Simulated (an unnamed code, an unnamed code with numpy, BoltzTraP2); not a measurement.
# Carriers in LuVO4, part 2 of 3

How do electrons and holes move in LuVO4? Find the band edges, their curvature and the transport coefficients against doping.

unnamed code; DFT PBEsol, scalar-relativistic, plane waves, PAW.

So far, gap on the ground-state mesh (eV): step 2 (a first look on a coarse mesh) 3.04; step 3 (relaxing the atoms, k-mesh 6×6×6, smearing width 0.02 eV) 2.89.

## 4. Band mesh and path

Transport needs the bands over the whole zone. They are solved at fixed density on 10×10×10 points, with empty bands.

File input.yaml:

```yaml
crystal:
  lattice:
    - [-3.5115, 3.5115, 3.11525]
    - [3.5115, -3.5115, 3.11525]
    - [3.5115, 3.5115, -3.11525]
  atoms:
    - { symbol: Lu, position: [0.75, 0.25, 0.5] }
    - { symbol: Lu, position: [0.0, 0.0, 0.0] }
    - { symbol: V, position: [0.5, 0.5, 0.0] }
    - { symbol: V, position: [0.25, 0.75, 0.5] }
    - { symbol: O, position: [0.5112851532, 0.3242990231, 0.1869861301] }
    - { symbol: O, position: [0.0742990231, 0.3873128931, 0.3130138699] }
    - { symbol: O, position: [0.1373128931, 0.3242990231, 0.8130138699] }
    - { symbol: O, position: [0.0742990231, 0.7612851532, 0.6869861301] }
    - { symbol: O, position: [0.2387148468, 0.9257009769, 0.3130138699] }
    - { symbol: O, position: [0.6757009769, 0.4887148468, 0.8130138699] }
    - { symbol: O, position: [0.6126871069, 0.9257009769, 0.6869861301] }
    - { symbol: O, position: [0.6757009769, 0.8626871069, 0.1869861301] }
kpoints:
  mp_grid: { grid: [6, 6, 6] }
  band_path:
    path:
      - [[0.0, 0.0, 0.0], [0.0, 0.0, 0.5], [-0.5, 0.5, 0.5], [0.0, 0.0, 0.0], [0.44676166, 0.44676166, -0.44676166]]
      - [[-0.44676166, 0.55323834, 0.44676166], [-0.5, 0.5, 0.5]]
      - [[0.0, 0.0, 0.5], [0.25, 0.25, 0.25], [0.0, 0.5, 0.0], [0.0, 0.0, 0.0]]
    npoints: 8
hamiltonian:
  xc: pbesol
scf:
  occupations: { method: gaussian, width: 0.01 }
  n_extra_bands: 18
output:
  eigenvalues: true
  boltztrap: { nscf_kmesh: [10, 10, 10] }
checkpoint:
  read: start.run
  write: ck
  compress: false
  write_wavefunctions: false
  write_every: 100000
```

Command:

```bash
dft run input.yaml --threads 4 --pin off --max-ram 10240MiB --backend cpu --events-out ev --progress --plain --runs-dir out
```

Numbers of over 12 decimals in the logs are rounded to 6 here.

Log:

```text
Warning: checkpoint.read: basis.xc_grid differs: saved 2, current 1 (points along each axis for each point of the dense box; where the key is left out runs that use forces, runs that use the stress, dielectric runs by a finite field, finite-displacement phonons, runs of phonons.displacement_patterns under a GGA or a meta-GGA, phonons by method: dfpt, dielectric runs by the response, runs on support functions, runs on [...]
[...]
Crystal: 12 atoms, lattice volume = 153.652 Å³
Basis set: ecut = 420 eV, 3031 PW (Γ)
Bands: 80, of which v1, the nominal top of the filled ones, is band 62 counted from 1 (61 counted from 0)
Symmetry: 16 space group operations
[...]
k-points: 30 of 216
[...]
SCF iter   1: F=—  HF=-39496.291300 eV  |F-HF|=—  |Δ(HF+E_count)|=         —  Δρ=1.77e-6  dr2=2.55e-9  ethr=2.48e-7  ⟨swp⟩=4.7  Hψ=20145  notcnv=0
eigensolver tolerance schedule: the retry pair's looser diagonalisation over-reported the residual by 120688.70 of it (diagonalisation noise at an unbounded share of the residual, at the tolerance the schedule requests for it); recorded, not acted on — ethr = c·dr2/N_el stays at c = 1.0e-1
[...]
SCF iter   2: F=—  HF=-39496.291298 eV  |F-HF|=—  |Δ(HF+E_count)|=   1.66e-6  Δρ=1.64e-6  dr2=2.97e-9  ethr=2.06e-12  ⟨swp⟩=9.8  Hψ=14416  notcnv=0
SCF iter   3: F=-39496.291298 eV  HF=-39496.291298 eV  |F-HF|=2.91e-10  |Δ(HF+E_count)|=  3.93e-10  Δρ=7.78e-7  dr2=7.68e-10  ethr=2.06e-12  ⟨swp⟩=2.2  Hψ=7338  notcnv=0
SCF 1 converged in 3 iterations: F = -39496.291298 eV  dr2 = 7.68e-10
[...]
NSCF: frozen V_eff on 67 k-points
[...]
SCF converged after 3 iterations
Free energy (F): -39496.291298 eV
[...]
Internal energy: -39496.291298 eV  (E = F + TS)
E sigma→0 (E₀):  -39496.291298 eV
Fermi energy:    9.200879 eV
[...]
--- Band table (eV; the first three rows and the last of 30) ---
  k-point 0: bands = [... 58 lower, 7.4499, 7.4999, 7.4999, 7.7562, 10.6455, 11.2116, 11.6082, 11.6099, ... 14 higher]
  k-point 1: bands = [... 58 lower, 7.3591, 7.3909, 7.5104, 7.7134, 10.7713, 11.2266, 11.5454, 11.6571, ... 14 higher]
  k-point 2: bands = [... 58 lower, 7.1722, 7.2753, 7.5064, 7.5916, 11.0705, 11.2912, 11.4184, 11.6955, ... 14 higher]
  k-point 29: bands = [... 58 lower, 7.1828, 7.1828, 7.2851, 7.2851, 11.3454, 11.3454, 11.6945, 11.6945, ... 14 higher]
```

Wall time 72 s (4 threads of Intel Xeon at 2.50GHz (Skylake/Cascade Lake), shared host); peak memory 0.95 GiB; 3.9 min of CPU time.

Numbers from this step:

```yaml
free_energy: -39496.2913 eV
```

Electronic bands along the path, in eV, zero at the Fermi level of the run; v1 is the highest filled band, c1 the lowest empty one:

| point | v4 | v3 | v2 | v1 | c1 | c2 | c3 | c4 |
| --- | --- | --- | --- | --- | --- | --- | --- | --- |
| Γ | -1.75 | -1.70 | -1.70 | -1.45 | 1.45 | 2.01 | 2.41 | 2.41 |
| halfway | -1.93 | -1.86 | -1.69 | -1.54 | 1.71 | 2.05 | 2.28 | 2.49 |
| X | -2.12 | -2.12 | -1.69 | -1.69 | 2.10 | 2.10 | 2.31 | 2.31 |
| halfway | -2.06 | -2.06 | -1.82 | -1.82 | 2.12 | 2.12 | 2.39 | 2.39 |
| M | -2.02 | -2.02 | -1.92 | -1.92 | 2.15 | 2.15 | 2.49 | 2.49 |
| halfway | -2.04 | -1.92 | -1.77 | -1.64 | 1.95 | 2.06 | 2.23 | 2.54 |
| Γ | -1.75 | -1.70 | -1.70 | -1.45 | 1.45 | 2.01 | 2.41 | 2.41 |
| halfway | -2.22 | -1.60 | -1.60 | -1.55 | 2.07 | 2.19 | 2.26 | 2.35 |
| Z | -2.10 | -2.10 | -1.84 | -1.84 | 2.13 | 2.19 | 2.42 | 2.53 |
| jump to Z0 | -2.10 | -2.10 | -1.84 | -1.84 | 2.13 | 2.19 | 2.42 | 2.53 |
| halfway | -2.05 | -2.05 | -1.89 | -1.89 | 2.13 | 2.16 | 2.46 | 2.52 |
| M | -2.02 | -2.02 | -1.92 | -1.92 | 2.15 | 2.15 | 2.49 | 2.49 |
| jump to X | -2.12 | -2.12 | -1.69 | -1.69 | 2.10 | 2.10 | 2.31 | 2.31 |
| halfway | -2.20 | -2.20 | -1.71 | -1.71 | 2.20 | 2.20 | 2.32 | 2.32 |
| P | -2.32 | -2.32 | -1.72 | -1.72 | 2.28 | 2.28 | 2.35 | 2.35 |
| halfway | -2.23 | -1.96 | -1.82 | -1.60 | 2.26 | 2.26 | 2.29 | 2.35 |
| N | -2.18 | -2.11 | -1.61 | -1.59 | 2.21 | 2.25 | 2.29 | 2.34 |
| halfway | -1.90 | -1.78 | -1.67 | -1.49 | 1.79 | 2.10 | 2.36 | 2.40 |
| Γ | -1.75 | -1.70 | -1.70 | -1.45 | 1.45 | 2.01 | 2.41 | 2.41 |

On this path the gap is direct, 2.89 eV, with the valence top at Γ and the conduction bottom at Γ.

## 5. Curvature at the band edges

Central differences along 13 directions give the curvature at each extremum. Two step lengths are used, which the caption names.

input.yaml, the sections that differ from step 4:

```yaml
kpoints:
  mp_grid: { grid: [6, 6, 6] }
output:
  eigenvalues: true
  eigenstates:
    kpoints:
      - [0.0, 0.0, 0.0]
      - [-0.004470981, 0.004470981, 0.004470981]
      - [0.004470981, -0.004470981, 0.004470981]
      - [0.003966459, 0.003966459, -0.003966459]
      - [0.0, 0.0, 0.006322921]
      - [-0.006322921, 0.006322921, 0.0]
      - [-0.00035675, 0.005966171, 0.00035675]
      - [-0.005966171, 0.00035675, 0.005966171]
      [... 98 more points cut here ...]
# crystal, hamiltonian, scf, checkpoint: as in step 4
```

Log:

```text
[...]
Crystal: 12 atoms, lattice volume = 153.652 Å³
Basis set: ecut = 420 eV, 3031 PW (Γ)
Bands: 80, of which v1, the nominal top of the filled ones, is band 62 counted from 1 (61 counted from 0)
Symmetry: 16 space group operations
[...]
k-points: 30 of 216
[...]
SCF iter   3: F=-39496.291298 eV  HF=-39496.291298 eV  |F-HF|=2.91e-10  |Δ(HF+E_count)|=  3.93e-10  Δρ=7.78e-7  dr2=7.68e-10  ethr=2.06e-12  ⟨swp⟩=2.2  Hψ=7338  notcnv=0
SCF 1 converged in 3 iterations: F = -39496.291298 eV  dr2 = 7.68e-10
[...]
SCF converged after 3 iterations
Free energy (F): -39496.291298 eV
[...]
Internal energy: -39496.291298 eV  (E = F + TS)
E sigma→0 (E₀):  -39496.291298 eV
Fermi energy:    9.200879 eV
[...]
--- Band table (eV; the first three rows and the last of 30) ---
  k-point 0: bands = [... 58 lower, 7.4499, 7.4999, 7.4999, 7.7562, 10.6455, 11.2116, 11.6082, 11.6099, ... 14 higher]
  k-point 1: bands = [... 58 lower, 7.3591, 7.3909, 7.5104, 7.7134, 10.7713, 11.2266, 11.5454, 11.6571, ... 14 higher]
  k-point 2: bands = [... 58 lower, 7.1722, 7.2753, 7.5064, 7.5916, 11.0705, 11.2912, 11.4184, 11.6955, ... 14 higher]
  k-point 29: bands = [... 58 lower, 7.1828, 7.1828, 7.2851, 7.2851, 11.3454, 11.3454, 11.6945, 11.6945, ... 14 higher]
```

Wall time 63 s (4 threads); peak memory 0.98 GiB; 3.4 min of CPU time.

Numbers from this step:

- gap: 2.889 eV
- least direct gap at the extrema: 2.889 eV

Principal masses from central differences at 0.008 and 0.03 1/Å; none where several bands meet, where no mass tensor could be fitted or where the gap at the point is too small for a parabola. Band extrema:

| band | point | k1 | k2 | k3 | valleys in the zone | degeneracy | E - E_VBM (eV) | direct gap there (eV) | m1 (m_e) | m2 (m_e) | m3 (m_e) | DOS mass of one valley (m_e) | conductivity mass (m_e) | non-parabolicity (1/eV) |
| --- | --- | --- | --- | --- | --- | --- | --- | --- | --- | --- | --- | --- | --- | --- |
| conduction | Γ | 0 | 0 | 0 | 1 | 1 | 2.889 | 2.889 | 0.876 | 1.27 | 1.27 | 1.12 | 1.1 | - |
| valence | Γ | 0 | 0 | 0 | 1 | 1 | 0 | 2.889 | - | - | - | - | - | - |

Cartesian directions of the cell. Directional masses, by row:

| band | point | branch from the edge | offset from the edge (eV) | m along 100 (m_e) | m along 010 (m_e) | m along 001 (m_e) | m along 110 (m_e) | m along 101 (m_e) | m along 011 (m_e) | m along 111 (m_e) |
| --- | --- | --- | --- | --- | --- | --- | --- | --- | --- | --- |
| conduction | Γ | 1 | 0 | 1.27 | 1.27 | 0.876 | 1.27 | 1.04 | 1.04 | 1.1 |
| valence | Γ | 1 | 0 | 3.71 | 3.71 | - | 3.71 | 6.98 | 6.98 | 5.53 |

The band alignment (eV, zero at the valence-band maximum):

|  | energy (eV) |
| --- | --- |
| conduction Γ | 2.89 |
| valence Γ | 0.00 |

The refined gap is 2.889 eV, within a few meV of the value on the ground-state mesh. Spin–orbit coupling is left out, and with these heavy atoms it can move the edges and change the masses.

## 6. Boltzmann transport at constant relaxation time

Boltzmann transport with one relaxation time: doping only moves the chemical potential, and τ drops out of the Seebeck and Hall coefficients.

This step: DFT PBEsol, scalar-relativistic, plane waves, PAW (unnamed code with numpy post-processing).

This step gave:

| Property | Result |
| --- | --- |
| hole density-of-states mass at 300 K | 6.8 m_e, all valleys |
| electron density-of-states mass at 300 K | 1.15 m_e, all valleys; rough where light |
| gap used | 2.889 eV |

Rigid bands, constant relaxation time; rows that the mesh does not resolve are left out; y agrees with x. Transport, by row, the first 40 of 48 rows:

| T (K) | doping (cm^-3, + holes) | mu - E_VBM (eV) | S x (uV/K) | S z (uV/K) | sigma/tau x (1/(Ω m s)) | sigma/tau z (1/(Ω m s)) | kappa_e/tau x (W/(m K s)) | kappa_e/tau z (W/(m K s)) | S² sigma/tau x (W/(m K² s)) | S² sigma/tau z (W/(m K² s)) | R_H, B along z (cm³/C) | Lorenz number (1e-8 V²/K²) | conductivity mass (m_e) | minority/majority carriers | mean S with tau ~ 1/DOS (uV/K) |
| --- | --- | --- | --- | --- | --- | --- | --- | --- | --- | --- | --- | --- | --- | --- | --- |
| 300 | -1.00e21 | 3.168 | -37 | -35.1 | 1.68e19 | 2.31e19 | 1.19e14 | 1.63e14 | 2.30e10 | 2.85e10 | -0.00624 | 2.35 | 1.49 | 2.60e-54 | -13.5 |
| 300 | -3.00e20 | 3.02 | -76.3 | -75.4 | 5.79e18 | 8.17e18 | 3.86e13 | 5.41e13 | 3.38e10 | 4.65e10 | -0.0208 | 2.21 | 1.28 | 2.70e-51 | -45.3 |
| 300 | -1.00e20 | 2.946 | -137.2 | -136.6 | 2.04e18 | 2.89e18 | 1.24e13 | 1.75e13 | 3.83e10 | 5.39e10 | -0.0625 | 2.03 | 1.21 | 1.40e-49 | -97.7 |
| 300 | -3.00e19 | 2.897 | -225 | -224.9 | 6.25e17 | 8.87e17 | 3.59e12 | 5.04e12 | 3.16e10 | 4.49e10 | -0.208 | 1.91 | 1.19 | 3.20e-48 | -179.8 |
| 300 | -1.00e19 | 2.863 | -314.5 | -314.7 | 2.10e17 | 2.97e17 | 1.17e12 | 1.65e12 | 2.07e10 | 2.95e10 | -0.625 | 1.86 | 1.18 | 3.60e-47 | -266.9 |
| 300 | -3.00e18 | 2.83 | -416.3 | -416.7 | 6.31e16 | 8.94e16 | 3.50e11 | 4.91e11 | 1.09e10 | 1.55e10 | -2.08 | 1.84 | 1.18 | 4.30e-46 | -367.8 |
| 300 | -1.00e18 | 2.801 | -510.5 | -510.9 | 2.10e16 | 2.98e16 | 1.16e11 | 1.63e11 | 5.48e9 | 7.78e9 | -6.25 | 1.84 | 1.18 | 4.00e-45 | -461.6 |
| 300 | -1.00e17 | 2.741 | -708.6 | -709.1 | 2.11e15 | 2.98e15 | 1.16e10 | 1.63e10 | 1.06e9 | 1.50e9 | -62.5 | 1.83 | 1.18 | 4.00e-43 | -659.6 |
| 300 | 1.00e17 | 0.2172 | 925.6 | 964.2 | 6.18e14 | 3.63e14 | 3.36e9 | 2.17e9 | 5.29e8 | 3.38e8 | 58.3 | 1.85 | 5.29 | 4.00e-43 | 887.5 |
| 300 | 1.00e18 | 0.1576 | 727.2 | 765.7 | 6.18e15 | 3.64e15 | 3.36e10 | 2.17e10 | 3.27e9 | 2.13e9 | 5.83 | 1.85 | 5.29 | 4.00e-45 | 689.1 |
| 300 | 3.00e18 | 0.1292 | 632.5 | 671.1 | 1.85e16 | 1.09e16 | 1.01e11 | 6.51e10 | 7.42e9 | 4.91e9 | 1.94 | 1.85 | 5.29 | 4.40e-46 | 594.5 |
| 300 | 1.00e19 | 0.0979 | 528.9 | 567.4 | 6.18e16 | 3.64e16 | 3.37e11 | 2.17e11 | 1.73e10 | 1.17e10 | 0.582 | 1.86 | 5.29 | 4.00e-47 | 490.9 |
| 300 | 3.00e19 | 0.0691 | 434.6 | 472.8 | 1.85e17 | 1.10e17 | 1.01e12 | 6.54e11 | 3.50e10 | 2.45e10 | 0.194 | 1.86 | 5.28 | 4.30e-48 | 396.6 |
| 300 | 1.00e20 | 0.0364 | 332 | 369.3 | 6.16e17 | 3.71e17 | 3.41e12 | 2.21e12 | 6.78e10 | 5.06e10 | 0.0581 | 1.88 | 5.28 | 3.70e-49 | 294 |
| 300 | 3.00e20 | 0.0036 | 240.7 | 275.5 | 1.83e18 | 1.16e18 | 1.05e13 | 6.89e12 | 1.06e11 | 8.77e10 | 0.0193 | 1.93 | 5.26 | 3.40e-50 | 202.5 |
| 300 | 1.00e21 | -0.0422 | 150 | 175.2 | 5.89e18 | 4.24e18 | 3.74e13 | 2.57e13 | 1.33e11 | 1.30e11 | 0.00573 | 2.09 | 5.28 | 1.80e-51 | 107.6 |
| 600 | -1.00e21 | 3.156 | -70.9 | -70.5 | 1.61e19 | 2.22e19 | 2.04e14 | 2.94e14 | 8.11e10 | 1.10e11 | -0.00633 | 2.15 | 1.55 | 4.10e-27 | -28.8 |
| 600 | -3.00e20 | 3.001 | -136.5 | -134.9 | 5.53e18 | 7.75e18 | 6.57e13 | 9.20e13 | 1.03e11 | 1.41e11 | -0.021 | 1.98 | 1.35 | 2.70e-25 | -89.8 |
| 600 | -1.00e20 | 2.912 | -215.5 | -214 | 1.93e18 | 2.71e18 | 2.17e13 | 3.03e13 | 8.94e10 | 1.24e11 | -0.0628 | 1.87 | 1.29 | 4.70e-24 | -164.9 |
| 600 | -3.00e19 | 2.837 | -312.9 | -311.6 | 5.87e17 | 8.29e17 | 6.43e12 | 8.97e12 | 5.75e10 | 8.05e10 | -0.209 | 1.82 | 1.27 | 6.60e-23 | -260.3 |
| 600 | -1.00e19 | 2.776 | -405.6 | -404.4 | 1.97e17 | 2.78e17 | 2.13e12 | 2.98e12 | 3.24e10 | 4.54e10 | -0.628 | 1.8 | 1.26 | 6.40e-22 | -352.3 |
| 600 | -3.00e18 | 2.713 | -508.7 | -507.5 | 5.91e16 | 8.34e16 | 6.39e11 | 8.92e11 | 1.53e10 | 2.15e10 | -2.09 | 1.79 | 1.26 | 7.30e-21 | -455.2 |
| 600 | -1.00e18 | 2.655 | -603.2 | -602 | 1.97e16 | 2.78e16 | 2.13e11 | 2.97e11 | 7.17e9 | 1.01e10 | -6.28 | 1.79 | 1.26 | 6.60e-20 | -549.6 |
| 600 | -1.00e17 | 2.536 | -801.5 | -800.4 | 1.97e15 | 2.78e15 | 2.13e10 | 2.97e10 | 1.27e9 | 1.78e9 | -62.8 | 1.79 | 1.26 | 6.60e-18 | -747.9 |
| 600 | 1.00e17 | 0.4911 | 1034 | 1056 | 5.49e14 | 4.12e14 | 6.60e9 | 4.94e9 | 5.87e8 | 4.60e8 | 57.2 | 2 | 5.6 | 6.60e-18 | 973.4 |
| 600 | 1.00e18 | 0.372 | 835.5 | 857.3 | 5.49e15 | 4.12e15 | 6.60e10 | 4.94e10 | 3.83e9 | 3.03e9 | 5.72 | 2 | 5.6 | 6.60e-20 | 775 |
| 600 | 3.00e18 | 0.3152 | 740.9 | 762.6 | 1.65e16 | 1.24e16 | 1.98e11 | 1.48e11 | 9.04e9 | 7.20e9 | 1.91 | 2 | 5.6 | 7.40e-21 | 680.3 |
| 600 | 1.00e19 | 0.2528 | 637.2 | 658.9 | 5.49e16 | 4.12e16 | 6.60e11 | 4.94e11 | 2.23e10 | 1.79e10 | 0.572 | 2 | 5.6 | 6.60e-22 | 576.6 |
| 600 | 3.00e19 | 0.1958 | 542.7 | 564.3 | 1.65e17 | 1.24e17 | 1.98e12 | 1.48e12 | 4.85e10 | 3.94e10 | 0.191 | 2 | 5.6 | 7.30e-23 | 482.2 |
| 600 | 1.00e20 | 0.1326 | 439.7 | 460.9 | 5.47e17 | 4.14e17 | 6.61e12 | 4.96e12 | 1.06e11 | 8.78e10 | 0.0572 | 2.01 | 5.6 | 6.50e-24 | 379.1 |
| 600 | 3.00e20 | 0.0733 | 347.2 | 367.1 | 1.63e18 | 1.25e18 | 1.98e13 | 1.50e13 | 1.97e11 | 1.68e11 | 0.019 | 2.02 | 5.62 | 6.80e-25 | 286.3 |
| 600 | 1.00e21 | 0.0025 | 250.7 | 266.9 | 5.33e18 | 4.21e18 | 6.56e13 | 5.10e13 | 3.35e11 | 3.00e11 | 0.00567 | 2.04 | 5.69 | 5.20e-26 | 189.6 |
| 900 | -1.00e21 | 3.128 | -101.4 | -106.9 | 1.45e19 | 2.02e19 | 2.35e14 | 3.74e14 | 1.49e11 | 2.31e11 | -0.00682 | 1.91 | 1.72 | 8.10e-18 | -46.9 |
| 900 | -3.00e20 | 2.966 | -180.7 | -181.7 | 5.06e18 | 7.09e18 | 7.96e13 | 1.20e14 | 1.65e11 | 2.34e11 | -0.0218 | 1.8 | 1.47 | 2.20e-16 | -125.4 |
| 900 | -1.00e20 | 2.856 | -266.3 | -266.5 | 1.76e18 | 2.48e18 | 2.70e13 | 4.01e13 | 1.25e11 | 1.76e11 | -0.0647 | 1.74 | 1.41 | 2.70e-15 | -209.6 |
| 900 | -3.00e19 | 2.753 | -366.5 | -366.6 | 5.38e17 | 7.56e17 | 8.14e12 | 1.20e13 | 7.22e10 | 1.02e11 | -0.215 | 1.72 | 1.39 | 3.40e-14 | -309.1 |
| 900 | -1.00e19 | 2.666 | -460.2 | -460.2 | 1.80e17 | 2.53e17 | 2.72e12 | 4.00e12 | 3.81e10 | 5.36e10 | -0.645 | 1.71 | 1.38 | 3.10e-13 | -402.5 |
| 900 | -3.00e18 | 2.571 | -563.5 | -563.6 | 5.41e16 | 7.60e16 | 8.15e11 | 1.20e12 | 1.72e10 | 2.42e10 | -2.15 | 1.71 | 1.38 | 3.50e-12 | -505.8 |
| 900 | -1.00e18 | 2.486 | -658.1 | -658.1 | 1.80e16 | 2.54e16 | 2.72e11 | 4.00e11 | 7.81e9 | 1.10e10 | -6.45 | 1.71 | 1.38 | 3.20e-11 | -600.4 |
| 900 | -1.00e17 | 2.307 | -856.5 | -856.5 | 1.80e15 | 2.54e15 | 2.72e10 | 4.00e10 | 1.32e9 | 1.86e9 | -64.5 | 1.71 | 1.38 | 3.20e-9 | -798.7 |

Mean of the diagonal. Seebeck coefficient against p-type doping:

| p-type doping (cm^-3) | 300 K (μV/K) | 600 K (μV/K) | 900 K (μV/K) |
| --- | --- | --- | --- |
| 1.0e17 | 938 | 1041 | 1098 |
| 1.0e18 | 740 | 843 | 899 |
| 3.0e18 | 645 | 748 | 805 |
| 1.0e19 | 542 | 644 | 701 |
| 3.0e19 | 447 | 550 | 606 |
| 1.0e20 | 344 | 447 | 503 |
| 3.0e20 | 252 | 354 | 409 |
| 1.0e21 | 158 | 256 | 308 |

The density of states has structure finer than the step of the table below, so its rows give means over 0.2 eV, whole bins alone (the curve runs from -1.5 to 4.38 eV). Peaks (eV: height): -1.42: 34.2, -0.80: 20.6, -0.46: 16.1, -0.26: 16.6, 3.70: 29.2.

The density of states by energy, zero at the valence-band maximum; means over each step:

| energy (eV) | density of states (states/eV/cell) |
| --- | --- |
| -1.4 | 26.8 |
| -1.2 | 15.4 |
| -1.0 | 13.0 |
| -0.8 | 15.3 |
| -0.6 | 13.6 |
| -0.4 | 13.1 |
| -0.2 | 12.5 |
| 0.0 | 1.80 |
| 0.2 | 0 |
| 0.4 | 0 |
| 0.6 | 0 |
| 0.8 | 0 |
| 1.0 | 0 |
| 1.2 | 0 |
| 1.4 | 0 |
| 1.6 | 0 |
| 1.8 | 0 |
| 2.0 | 0 |
| 2.2 | 0 |
| 2.4 | 0 |
| 2.6 | 0 |
| 2.8 | 0.00635 |
| 3.0 | 0.461 |
| 3.2 | 1.04 |
| 3.4 | 2.74 |
| 3.6 | 16.5 |
| 3.8 | 15.8 |
| 4.0 | 3.40 |
| 4.2 | 0.373 |

Settings: bands on 10×10×10 points, 670 star functions (5 a point), sums on 63×63×60; no shift of the gap.

The thermal density-of-states mass of electrons, 1.1 mₑ, agrees with 1.1 mₑ from the curvature and the valley count.

[end of part 2 of 3]

[Launcher and loader lines and one remark on files are left out of these logs.]

[Logs are printed without paths, hosts, clocks, repeated set-up lines and the standing remarks that a program may print on its own settings, such as how far it seeks lower states.]

[Hosts, paths, dates, database ids (printed as entryN), source tags and the programs' standing remarks are cut or masked in the printed files.]
